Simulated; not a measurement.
# BP (F-43m): V_B-H2, q = 0, part 2 of 2

One charge state (0) of a complex in BP (F-43m), run in a cell of 54 host atoms with 1 B taken out and 2 H put in.

Plane-wave PAW DFT, r2SCAN; relaxation and single points of a defect supercell.

So far. Step 2 (Relaxing the atoms, r2SCAN): Neighbours of the added atoms: H54: P22 1.40, H55 1.50, P28 2.20 Å; H55: P24 1.40, H54 1.50, P40 2.19 Å.

### Step 3. Single point on the relaxed structure

Level of this step: plane-wave PAW DFT, r2SCAN; single point of a neutral defect supercell on the structure relaxed with r2SCAN; PAW set soft_1.

This run also reports how far each state near the gap is spread, and the spin density at the nuclei.

Contents of q0_M1.point/input.yaml:

```yaml
crystal:
  checkpoint: "../q0_M1.relax.run"
  host: checkpoint
basis:
  ecutwfc: 500
  xc_grid: 2
hamiltonian:
  xc: r2scan
  pseudopotentials: { kind: paw, paw: { folder: soft_1 } }
kpoints:
  mp_grid: { grid: [2, 2, 2], shift: [0.5, 0.5, 0.5] }
magnetization:
  spin_polarized: true
  initial_magnetization: 1
  spin_locking: { lock_magnetization: hard }
scf:
  occupations: { method: fixed }
  max_iter: 60
output:
  forces: true
  eigenvalues: true
  charged_corrections:
    epsilon: 9.31
    static_epsilon: 9.42
    defect_position: [0.666667, 0.333333, 0.666667]
  eigenstates: { localisation: true }
  populations: true
  efg: {}
checkpoint:
  read: "../q0_M1.relax.run"
  write: "../q0_M1.point.run"
  compress: false
  write_wavefunctions: false
  write_every: 100000
```

Launch:

```bash
dft run input.yaml --threads 4 --pin off --max-ram 7536MiB --backend cpu --events-out ev --progress --plain --runs-dir out
```

Numbers of over 12 decimals in the logs are rounded to 6 here.

Output:

```text
[...]
crystal.checkpoint: the structure is that of <dir>, a `relax` run, at its step 13: its result, under r2scan at a charge of 0 e; 55 atoms read, 0 with a starting moment; crystal.structure_sha256 for this input is
[...]
Crystal: 55 atoms, lattice volume = 630.129 Å³
Basis set: ecut = 500 eV, 16049 PW (Γ), exchange–correlation on 144×144×144 points (8 copies of the dense FFT grid, shifted against one another)
Bands: 163, of which v1, the nominal top of the filled ones, is band 108 counted from 1 (107 counted from 0)
Symmetry: 1 space group operations
[...]
k-points: 4 of 8 (time reversal used)
[...]
Stability of the state it starts from, as read at its close in the collinear treatment: not read, because the mixer in use, unlike msr1, does not test its closes by its own steps (another_mixer); its run was given moments
Starting moments: Σ|m| = 1 μB on 55 of 55 sites; this step starts from the density that it was given
[...]
SCF iter   1: F=—  HF=-24622.410530 eV  |F-HF|=—  |Δ(HF+E_count)|=         —  Δρ=5.15e-7 (↑5.15e-7 ↓5.15e-7)  dr2=4.41e-9  dr2_τ=4.89e-11  dr2_m=2.68e-12  M=1.000 μB ∫|m|=1.094 μB  β_m=1.20  ethr=6.54e-12  ⟨swp⟩=3.5  Hψ=3070  notcnv=0
[...]
SCF iter   2: F=-24622.410530 eV  HF=-24622.410530 eV  |F-HF|=2.79e-9  |Δ(HF+E_count)|=   2.13e-9  Δρ=3.92e-7 (↑3.92e-7 ↓3.92e-7)  dr2=2.56e-9  dr2_τ=2.73e-11  dr2_m=2.17e-13  M=1.000 μB ∫|m|=1.094 μB  ethr=2.05e-12  ⟨swp⟩=2.0  Hψ=2154  notcnv=0
SCF 1 converged in 2 iterations: F = -24622.410530 eV  dr2 = 2.56e-9
[...]
this state was not tested for a lower state beside it, because the mixer in use, unlike msr1, does not test its closes by its own steps (another_mixer; see scf.mixing.algorithm and scf.lower_state_search)
SCF converged after 2 iterations
Magnetization: 1.0000 μB (108.0000 up, 107.0000 down)
Absolute magnetization: 1.0963 μB (∫|ρ↑−ρ↓|, with the PAW one-centre terms)
[...]
Per-site moments (μB) at R_I (Å): [(0.00039606, 0.809262), (0.013541, 0.808181), (0.000271448, 0.809279), [... 52 left out ...]
Free energy (F): -24622.410530 eV
[...]
Internal energy: -24622.410530 eV  (E = F + TS)
E sigma→0 (E₀):  -24622.410530 eV
Fermi energy:    9.476104 (↑ 9.565475, ↓ 9.259981) eV
[...]
--- Forces (eV/Å), atoms counted from 1 ---
  atom   1  B      0.00134598    -0.00102578    -0.00317510
  atom   2  P     -0.00312990     0.00095581     0.00055066
  [... 2 atoms left out ...]
  atom   5  B      0.00944610    -0.00989610    -0.01220723
  [... 5 atoms left out ...]
  atom  11  B     -0.00339929    -0.00100466    -0.00061589
  [... 10 atoms left out ...]
  atom  22  P     -0.00154324     0.00317453    -0.01689239
  [... 1 atom left out ...]
  atom  24  P     -0.00225079    -0.00456102    -0.01415149
  [... 3 atoms left out ...]
  atom  28  P     -0.00120505     0.00284431     0.00719733
  [... 6 atoms left out ...]
  atom  35  B     -0.00424380     0.00454156    -0.01061419
  [... 4 atoms left out ...]
  atom  40  P     -0.00416007     0.00515502     0.00881724
  [... 9 atoms left out ...]
  atom  50  B      0.00686318    -0.00705518     0.00353409
  [... 3 atoms left out ...]
  atom  54  H      0.00780114    -0.00743887     0.00344699
  atom  55  H     -0.00454734     0.01134045     0.00302834
  max |Σ_I F_I| component: 3.66e-3 eV/Å
--- PAW observables at the nuclei: V_zz in 10²¹ V/m², potentials from the cell's mean, atoms counted from 1 ---
  [... 8 lines on atoms farther from the defect left out ...]
  atom   5  B  V_zz =    -0.147636   η = 0.7998   by run symmetry: allowed
            electrostatic potential = -325.720392 V   contact ρ = 485.107198 e/Å³   contact ρ_s (e/Å³): all electrons +0.025894, valence +0.044919
  [... 10 lines on atoms farther from the defect left out ...]
  atom  11  B  V_zz =    -0.166722   η = 0.2422   by run symmetry: allowed
[...]
atom  22  P  V_zz =    +0.853944   η = 0.7534   by run symmetry: allowed
[...]
atom  24  P  V_zz =    +0.879113   η = 0.8160   by run symmetry: allowed
[...]
atom  28  P  V_zz =    -2.135646   η = 0.3904   by run symmetry: allowed
[...]
atom  35  B  V_zz =    -0.151260   η = 0.7831   by run symmetry: allowed
[...]
atom  40  P  V_zz =    -2.130568   η = 0.3657   by run symmetry: allowed
[...]
atom  50  B  V_zz =    -0.204718   η = 0.3454   by run symmetry: allowed
[...]
atom  54  H  V_zz =    +1.634566   η = 0.0693   by run symmetry: allowed
[...]
atom  55  H  V_zz =    +1.609161   η = 0.0721   by run symmetry: allowed
[...]
--- Band table (eV; the first three rows and the last of 8) ---
[...]
[... further k-points left out ...]
--- Löwdin populations: 55 sites ---
  site symbol       q [e]    m [muB]
     0      B      3.6349     0.0004
     1      P      4.2901     0.0254
  [... 2 atoms left out ...]
     4      B      3.6312     0.0235
  [... 5 atoms left out ...]
    10      B      3.6359    -0.0030
  [... 10 atoms left out ...]
    21      P      4.3359     0.0114
  [... 1 atom left out ...]
    23      P      4.3356     0.0142
  [... 3 atoms left out ...]
    27      P      4.5905     0.3172
  [... 6 atoms left out ...]
    34      B      3.6310     0.0242
  [... 4 atoms left out ...]
    39      P      4.5889     0.3214
  [... 9 atoms left out ...]
    49      B      3.6335     0.0021
  [... 3 atoms left out ...]
    53      H      0.9904    -0.0016
    54      H      0.9883    -0.0009
  spilling = 0.008463 (of n_electrons = 215.000000)
```

Wall time 59 s (4 threads of Arm Neoverse V1, shared host); peak memory 2.9 GiB; 3.8 min of CPU time.

States next to the filling edge at the first k-point, on the run's own zero (eigenstates.tsv). The participation number counts the atoms that a state is spread over, of 55; bands count from 0.

| spin | band | energy (eV) | occupation | participation | largest share on | share |
| --- | --- | --- | --- | --- | --- | --- |
| down | 101 | 7.776 | 1.00 | 45.7 | P46 | 0.04 |
| down | 102 | 7.795 | 1.00 | 47.0 | P30 | 0.03 |
| down | 103 | 8.019 | 1.00 | 52.3 | P47 | 0.03 |
| down | 104 | 8.493 | 1.00 | 42.5 | P40 | 0.07 |
| down | 105 | 8.551 | 1.00 | 44.3 | P28 | 0.05 |
| down | 106 | 9.260 | 1.00 | 22.8 | P28 | 0.12 |
| down | 107 | 10.092 | 0.00 | 11.2 | P40 | 0.20 |
| down | 108 | 10.857 | 0.00 | 51.8 | P22 | 0.04 |
| down | 109 | 10.994 | 0.00 | 52.5 | P8 | 0.03 |
| down | 110 | 11.047 | 0.00 | 53.2 | P18 | 0.03 |
| down | 111 | 11.284 | 0.00 | 49.9 | P20 | 0.03 |
| up | 102 | 7.760 | 1.00 | 46.1 | P30 | 0.04 |
| up | 103 | 7.991 | 1.00 | 51.7 | P47 | 0.03 |
| up | 104 | 8.347 | 1.00 | 38.1 | P40 | 0.08 |
| up | 105 | 8.454 | 1.00 | 40.9 | P28 | 0.06 |
| up | 106 | 9.037 | 1.00 | 36.8 | P28 | 0.08 |
| up | 107 | 9.566 | 1.00 | 13.9 | P40 | 0.17 |
| up | 108 | 10.835 | 0.00 | 52.0 | P22 | 0.04 |
| up | 109 | 10.980 | 0.00 | 52.7 | P8 | 0.03 |
| up | 110 | 11.016 | 0.00 | 53.1 | P18 | 0.03 |
| up | 111 | 11.271 | 0.00 | 50.5 | P20 | 0.03 |
| up | 112 | 11.302 | 0.00 | 47.7 | P30 | 0.03 |

Löwdin populations of the atoms near the centre, and their excess over far atoms of the same element, which can also hold differences between inequivalent host sites (the log counts sites from 0):

| atom | distance from the centre (Å) | electrons | excess |
| --- | --- | --- | --- |
| H54 | 0.79 | 0.990 | - |
| H55 | 0.79 | 0.988 | - |
| P40 | 2.02 | 4.589 | 0.296 |
| P28 | 2.03 | 4.591 | 0.298 |
| P22 | 2.12 | 4.336 | 0.043 |
| P24 | 2.13 | 4.336 | 0.043 |
| B5 | 3.19 | 3.631 | -0.004 |
| B35 | 3.20 | 3.631 | -0.004 |

The largest moments in the atoms' spheres: P40 0.10, P28 0.10, P16 0.02, B35 0.02, B5 0.02, P2 0.01 μB.

Contact couplings A = (2/3) μ0 ge μB gN μN ρs / (2S h), for each element's most abundant magnetic isotope:

| atom | isotope | distance from the centre (Å) | contact spin density (e/Å³) | A (MHz) |
| --- | --- | --- | --- | --- |
| P40 | 31P | 2.02 | 1.31 | 352.8 |
| P28 | 31P | 2.03 | 1.31 | 351.7 |
| P16 | 31P | 4.93 | 0.196 | 52.6 |
| P34 | 31P | 4.94 | 0.146 | 39.3 |
| P4 | 31P | 4.92 | 0.125 | 33.6 |
| P32 | 31P | 4.92 | 0.106 | 28.5 |
| P2 | 31P | 4.94 | 0.101 | 27.0 |
| P38 | 31P | 3.76 | 0.0365 | 9.8 |
| H55 | 1H | 0.79 | 0.0134 | 8.9 |
| P30 | 31P | 3.77 | 0.0272 | 7.3 |

From the caveats of place-levels on the r2SCAN run of this state at a 2×2×2 shifted mesh, each cut to its opening words:

- charge 0 (1 μB): flagged: stability check not made

### Step 4. What came out

| Quantity | Value |
| --- | --- |
| charge | 0 |
| total moment | 1.00 μB, locked in the input |
| energy gained in the first finished relaxation of this state as set up | 3.12 eV, from the start as set up |
| largest displacement from the places given at the start | 0.39 Å |
| atoms nearest to the centre | H 0.79, H 0.79, P 2.02, P 2.03, P 2.12, P 2.13 Å |
| states at the filling edge | highest filled above lowest empty |

At charge 0 the cell relaxes by 3.12 eV from its start (a figure that depends in part on that start) in its first finished relaxation; after the last one (r2SCAN) atoms stand up to 0.39 Å from the places given at the start. place-levels (r2SCAN) holds charge 0 at 1 μB, and puts (+1/0) at 0.05 eV and (0/−1) at 0.63 eV above the valence top, with a gap of 1.41 eV. The energy fell by 3.125 eV from the randomly displaced start; against the sites as typed, H55 ends farthest off, by 0.39 Å, once the mean shift is taken out. Under r2SCAN at a 2×2×2 shifted mesh, the highest filled level lies above the lowest empty one, over k-points or spin channels, which fixed occupations don't describe. Keep in mind: r2SCAN makes the gap too small and tends to spread out bound carriers.

[Logs are printed without paths, hosts, clocks, repeated set-up lines and the standing remarks that a program may print on its own settings, such as how far it seeks lower states.]

[Hosts, paths, dates, database ids (printed as entryN), source tags and the programs' standing remarks are cut or masked in the printed files.]

[A defect's name tells the site on which it was built; relaxed atoms can leave that site.]

[For some hosts the program warned that the k-mesh of the response run may be too coarse for force constants and the static dielectric constant; such warnings are not shown here.]
